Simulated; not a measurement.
## Cost against accuracy in the optics of AlP

Settings are changed, step by step, from a base run on AlP. The cell comes from an older database entry, whose edges can differ from later determinations, mostly by under a per cent.

Method: DFT, PBE, plane-wave PAW, default files, scalar-relativistic, independent-particle optical response without local fields.

Most raw output is cut from this account.

The database entry behind the starting cell differs from later determinations by our own check (0.1 to 0.3 % short, probably kX units), so it need not match the best structure at ambient conditions.

In doubt: masses and optical values from hybrid runs of this build are listed as unsure, which bears on optical spectra.

## (1) Starting point

Symmetry: F-43m, No. 216, cubic system. The conventional cell has a = 5.451 Å, b = 5.451 Å, c = 5.451 Å, α = 90.00°, β = 90.00°, γ = 90.00°. Nearest to P lie 4 Al at 2.36 Å. Nearest to Al lie 4 P at 2.36 Å. Farther neighbours are not listed.

## (2) Spectrum

The spectrum is a sum over vertical transitions between filled and empty bands at the fixed density, so many empty bands are needed.

input.yaml reads:

```yaml
crystal:
  lattice:
    - [0.0, 2.7255, 2.7255]
    - [2.7255, 0.0, 2.7255]
    - [2.7255, 2.7255, 0.0]
  atoms:
    - { symbol: P, position: [0.75, 0.75, 0.75] }
    - { symbol: Al, position: [0.0, 0.0, 0.0] }
kpoints:
  mp_grid: { grid: [7, 7, 7] }
scf:
  occupations: { method: fixed }
hamiltonian:
  xc: pbe
  pseudopotentials: { kind: paw }
output:
  optics:
    e_range: [0, 20]
    de: 0.05
    sigma: 0.1
    nscf_kmesh: { grid: [8, 8, 8] }
    bands: { spectra_wanted_up_to: 20 }
```

Command:

```sh
dft run input.yaml --threads 4 --pin off --max-ram 8192MiB --backend cpu --events-out ev --progress --plain --runs-dir out
```

Elapsed: 2.2 s, on 4 threads of Intel Xeon Platinum 8375C at 2.90GHz (Ice Lake), shared host; peak memory 0.52 GiB.

Numbers from this step:

* electronic dielectric constant ε∞, mean over x, y and z (by symmetry where fewer were run): 8.704
* absorption onset, first axis (α over 10⁴ cm⁻¹, or the direct gap if that lies higher): 3.413 eV
* main peak of Im epsilon, first axis: 4.536 eV
* centre of weight of the strongest loss peak in the window: 17.03 eV
* photocurrent from vertical transitions in a film 500 nm thick on a perfect mirror (two passes), AM1.5G, no front reflection, all carriers collected: 0.6009 mA/cm²
* least direct gap on the mesh: 3.350 eV
* bands summed: 23
* spectra valid up to: 26.10 eV
* program's estimate of the k-sum error in Im epsilon: 0.2 %
* electrons in the f-sum: 7.059

The Im ε, any direction has structure finer than the step of the table below, so its rows give means over 0.5 eV, whole bins alone (the curve runs from 0 to 20 eV). Peaks (eV: height): 4.55: 40.3, 5.55: 18.9.

Im ε, any direction against photon energy; means over each step:

photon energy (eV), Im ε, any direction and a bar:
```
      3.0        0.0 
      3.5        2.0 ##
      4.0       16.9 ###############
      4.5       33.8 ##############################
      5.0       16.8 ###############
      5.5       15.4 ##############
      6.0       10.2 #########
      6.5        7.1 ######
      7.0        5.2 #####
      7.5        3.9 ###
      8.0        3.2 ###
      8.5        2.4 ##
      9.0        2.1 ##
      9.5        1.5 #
     10.0        1.3 #
     10.5        1.0 #
     11.0        0.7 #
     11.5        0.6 
     12.0        0.5 
     12.5        0.4 
     13.0        0.4 
     13.5        0.3 
     14.0        0.3 
     14.5        0.3 
     15.0        0.3 
     15.5        0.2 
     16.0        0.2 
     16.5        0.2 
     17.0        0.1 
     17.5        0.1 
     18.0        0.1 
     18.5        0.1 
     19.0        0.1 
     19.5        0.1
```

## (3) Base functional on a coarse mesh, 7×7×7

A hybrid is affordable only on a coarse mesh and without interpolation, so the base functional is run as a yardstick in that way too.

input.yaml, the sections that differ from step 2:

```yaml
kpoints:
  mp_grid: { grid: [5, 5, 5] }
scf:
  occupations: { method: fixed }
  n_extra_bands: 12
output:
  optics:
    e_range: [0, 12]
    de: 0.05
    sigma: 0.2
    nscf_kmesh: { grid: [7, 7, 7] }
    kdotp_interpolation: "off"
    bands: scf
# crystal, hamiltonian: as in step 2
```

The job ended after 0.85 s (4 threads; peak memory 0.33 GiB).

Read-outs, printed or worked out from the files:

```
electronic dielectric constant ε∞, mean over x, y and z (by symmetry where fewer were run) : 9.140
least direct gap on the mesh                                                               : 3.348 eV
bands summed                                                                               : 16
spectra valid up to                                                                        : 18.15 eV
electrons in the f-sum                                                                     : 7.051
```

The sum runs over mesh points 0.29 Å⁻¹ apart with no interpolation, so peaks are partly noise of the mesh and static values carry its error.

The runs together. The Im ε by photon energy; read off at these points:

| photon energy (eV) | base run | base functional on a coarse mesh, 7×7×7 |
| --- | --- | --- |
| 2.0 | 0 | 0 |
| 3.0 | 0 | 0.0581 |
| 4.0 | 16.7 | 17.4 |
| 4.5 | 39.6 | 46.6 |
| 4.6 | 38.0 | 40.7 |
| 5.0 | 15.7 | 6.85 |
| 5.6 | 17.8 | 14.0 |
| 6.0 | 9.83 | 12.5 |
| 7.0 | 5.16 | 6.72 |
| 8.0 | 3.13 | 2.02 |
| 9.0 | 2.08 | 2.22 |
| 10.0 | 1.25 | 0.950 |
| 11.0 | 0.730 | 0.608 |
| 12.0 | 0.521 | 0.551 |
| 13.0 | 0.352 | - |
| 14.0 | 0.257 | - |
| 15.0 | 0.256 | - |
| 16.0 | 0.198 | - |
| 17.0 | 0.144 | - |
| 18.0 | 0.112 | - |
| 19.0 | 0.0712 | - |
| 20.0 | 0.0562 | - |

ε∞ goes from 8.70 to 9.14 and the least direct gap stays at 3.35 eV, in 39 % of the base run's time. The lines are 0.2 eV wide here and 0.1 eV there, which moves peaks by itself. This run lacks the estimate for the higher bands; the summed bands alone gave 8.70 in the other.

## (4) Hybrid HSE06

With a share of exact exchange the empty bands move up; the electron-hole attraction is still left out at this level.

This step: DFT, HSE06, plane-wave PAW, default files, scalar-relativistic, independent-particle optical response without local fields.

input.yaml: that of step 3 with these lines changed.

```diff
@@ -14,3 +14,3 @@
 hamiltonian:
-  xc: pbe
+  xc: hse06
   pseudopotentials: { kind: paw }
@@ -22,3 +22,2 @@
     nscf_kmesh: { grid: [7, 7, 7] }
-    kdotp_interpolation: "off"
     bands: scf
```

Elapsed: 56 s, on 4 threads; peak memory 0.72 GiB; 3.5 min of CPU time.

Numbers from this step:

| Quantity | Value |
| --- | --- |
| electronic dielectric constant ε∞, mean over x, y and z (by symmetry where fewer were run) | 7.173 |
| least direct gap on the mesh | 4.302 eV |
| spectra valid up to | 11.60 eV |
| electrons in the f-sum | 8.014 |

The sum runs over mesh points 0.29 Å⁻¹ apart with no interpolation, so peaks are partly noise of the mesh and static values carry its error.

The runs together. Table of Im ε by photon energy; read off at these points:

| photon energy (eV) | yardstick | hybrid HSE06 |
| --- | --- | --- |
| 2.50 | 0 | 0 |
| 3.00 | 0.0581 | 0 |
| 3.50 | 7.42 | 0 |
| 4.00 | 17.4 | 0.0939 |
| 4.50 | 46.6 | 8.88 |
| 5.00 | 6.85 | 16.0 |
| 5.50 | 11.5 | 39.3 |
| 5.65 | 14.1 | 24.1 |
| 6.00 | 12.5 | 6.01 |
| 6.50 | 12.1 | 10.4 |
| 7.00 | 6.72 | 11.4 |
| 7.50 | 3.47 | 11.9 |
| 8.00 | 2.02 | 7.22 |
| 8.50 | 2.28 | 4.83 |
| 9.00 | 2.22 | 1.67 |
| 9.50 | 1.33 | 2.47 |
| 10.00 | 0.950 | 1.27 |
| 10.50 | 1.45 | 2.12 |
| 11.00 | 0.608 | 1.78 |
| 11.50 | 0.745 | 0.737 |
| 12.00 | 0.551 | - |

Against “base functional on a coarse mesh, 7×7×7”: ε∞ goes from 9.14 to 7.17 and the least direct gap goes from 3.35 to 4.30 eV, at 66 times that run's time.

## (5) Functional LDA

Another local or semilocal functional on the same cell shows how much of the result is the choice of functional.

This step: DFT, LDA, plane-wave PAW, default files, scalar-relativistic, independent-particle optical response without local fields.

input.yaml reads:

```yaml
crystal:
  lattice:
    - [0.0, 2.7255, 2.7255]
    - [2.7255, 0.0, 2.7255]
    - [2.7255, 2.7255, 0.0]
  atoms:
    - { symbol: P, position: [0.75, 0.75, 0.75] }
    - { symbol: Al, position: [0.0, 0.0, 0.0] }
kpoints:
  mp_grid: { grid: [7, 7, 7] }
scf:
  occupations: { method: fixed }
hamiltonian:
  xc: lda
  pseudopotentials: { kind: paw }
output:
  optics:
    e_range: [0, 20]
    de: 0.05
    sigma: 0.1
    nscf_kmesh: { grid: [8, 8, 8] }
    bands: { spectra_wanted_up_to: 20 }
```

Elapsed: 2.1 s, on 4 threads; peak memory 0.51 GiB.

Numbers from this step:

| Item | Value |
| --- | --- |
| electronic dielectric constant ε∞, mean over x, y and z (by symmetry where fewer were run) | 9.120 |
| absorption onset, first axis (α over 10⁴ cm⁻¹, or the direct gap if that lies higher) | 3.217 eV |
| main peak of Im epsilon, first axis | 4.420 eV |
| centre of weight of the strongest loss peak in the window | 16.92 eV |
| photocurrent from vertical transitions in a film 500 nm thick on a perfect mirror (two passes), AM1.5G, no front reflection, all carriers collected | 1.041 mA/cm² |
| least direct gap on the mesh | 3.148 eV |
| bands summed | 23 |
| spectra valid up to | 25.73 eV |
| electrons in the f-sum | 7.033 |

The Im ε has structure finer than the step of the table below, so its rows give means over 0.5 eV, whole bins alone (the curve runs from 0 to 20 eV). Peaks (eV: height): base run 4.55: 40.3, 5.55: 18.9; functional LDA 4.40: 41.1, 5.45: 18.9.

The runs together. Im ε against photon energy; means over each step:

| photon energy (eV) | base run | functional LDA |
| --- | --- | --- |
| 2.5 | 0 | 0 |
| 3.0 | 9.1e-4 | 0.0587 |
| 3.5 | 1.98 | 5.41 |
| 4.0 | 16.9 | 21.9 |
| 4.5 | 33.8 | 33.0 |
| 5.0 | 16.8 | 14.7 |
| 5.5 | 15.4 | 15.5 |
| 6.0 | 10.2 | 9.35 |
| 6.5 | 7.12 | 6.66 |
| 7.0 | 5.16 | 4.87 |
| 7.5 | 3.92 | 3.73 |
| 8.0 | 3.15 | 2.95 |
| 8.5 | 2.43 | 2.32 |
| 9.0 | 2.06 | 1.92 |
| 9.5 | 1.52 | 1.44 |
| 10.0 | 1.25 | 1.19 |
| 10.5 | 1.000 | 0.933 |
| 11.0 | 0.732 | 0.677 |
| 11.5 | 0.557 | 0.533 |
| 12.0 | 0.515 | 0.491 |
| 12.5 | 0.449 | 0.426 |
| 13.0 | 0.358 | 0.337 |
| 13.5 | 0.300 | 0.284 |
| 14.0 | 0.261 | 0.252 |
| 14.5 | 0.256 | 0.253 |
| 15.0 | 0.254 | 0.249 |
| 15.5 | 0.231 | 0.221 |
| 16.0 | 0.198 | 0.185 |
| 16.5 | 0.170 | 0.160 |
| 17.0 | 0.146 | 0.141 |
| 17.5 | 0.117 | 0.113 |
| 18.0 | 0.110 | 0.108 |
| 18.5 | 0.0879 | 0.0838 |
| 19.0 | 0.0719 | 0.0699 |
| 19.5 | 0.0637 | 0.0624 |

ε∞ goes from 8.70 to 9.12, the least direct gap goes from 3.35 to 3.15 eV, the onset goes from 3.41 to 3.22 eV and the main peak goes from 4.54 to 4.42 eV, at about the same cost.

## (6) The ladder

Times are for 4 threads of Intel Xeon Platinum 8375C at 2.90GHz (Ice Lake), shared host. Results by setting:

| no. | run | electronic dielectric constant ε∞, mean over x, y and z (by symmetry where fewer were run) | least direct gap on the mesh (eV) | time | memory (GiB) |
| --- | --- | --- | --- | --- | --- |
| 1 | spectrum | 8.704 | 3.350 | 2.2 s | 0.52 |
| 2 | base functional on a coarse mesh, 7×7×7 (k not converged) | 9.140 | 3.348 | 0.85 s | 0.33 |
| 3 | hybrid HSE06 (k not converged) | 7.173 | 4.302 | 56 s | 0.72 |
| 4 | functional LDA | 9.120 | 3.148 | 2.1 s | 0.51 |

## (7) Summary of results

| Item | Value |
| --- | --- |
| electronic dielectric constant ε∞, mean over x, y and z (by symmetry where fewer were run) (independent particles) | 8.70 |
| absorption onset, first axis (α over 10⁴ cm⁻¹, or the direct gap if that lies higher) | 3.41 eV |
| main peak of Im epsilon, first axis | 4.54 eV |
| centre of weight of the strongest loss peak in the window, first axis | 17.0 eV |
| photocurrent from vertical transitions in a film 500 nm thick on a perfect mirror (two passes), AM1.5G, no front reflection, all carriers collected | 0.601 mA/cm² |

**Reading.** ε∞ moves most in “hybrid HSE06, against base functional on a coarse mesh, 7×7×7” (-22 %) and “functional LDA” (+5 %). The absorption coefficient passes 10⁴ cm⁻¹ at 3.41 eV, in the ultraviolet, so the visible is passed. Across the runs of step 6 the electronic dielectric constant ε∞, mean over x, y and z (by symmetry where fewer were run) runs from 7.17 (hybrid HSE06 (k not converged)) to 9.14 (base functional on a coarse mesh, 7×7×7 (k not converged)), while the wall time spans a factor of 66. Excitons and phonon-assisted transitions are missing, and so are local fields; PBE gaps are as a rule too small, which pulls the onset down and ε∞ up. In the base run ε includes the program's bounded estimate of what the bands above those summed add.

[Logs are printed without paths, hosts, clocks, repeated set-up lines and the standing remarks that a program may print on its own settings, such as how far it seeks lower states.]

[Hosts, paths, dates, database ids (printed as entryN), source tags and the programs' standing remarks are cut or masked in the printed files.]
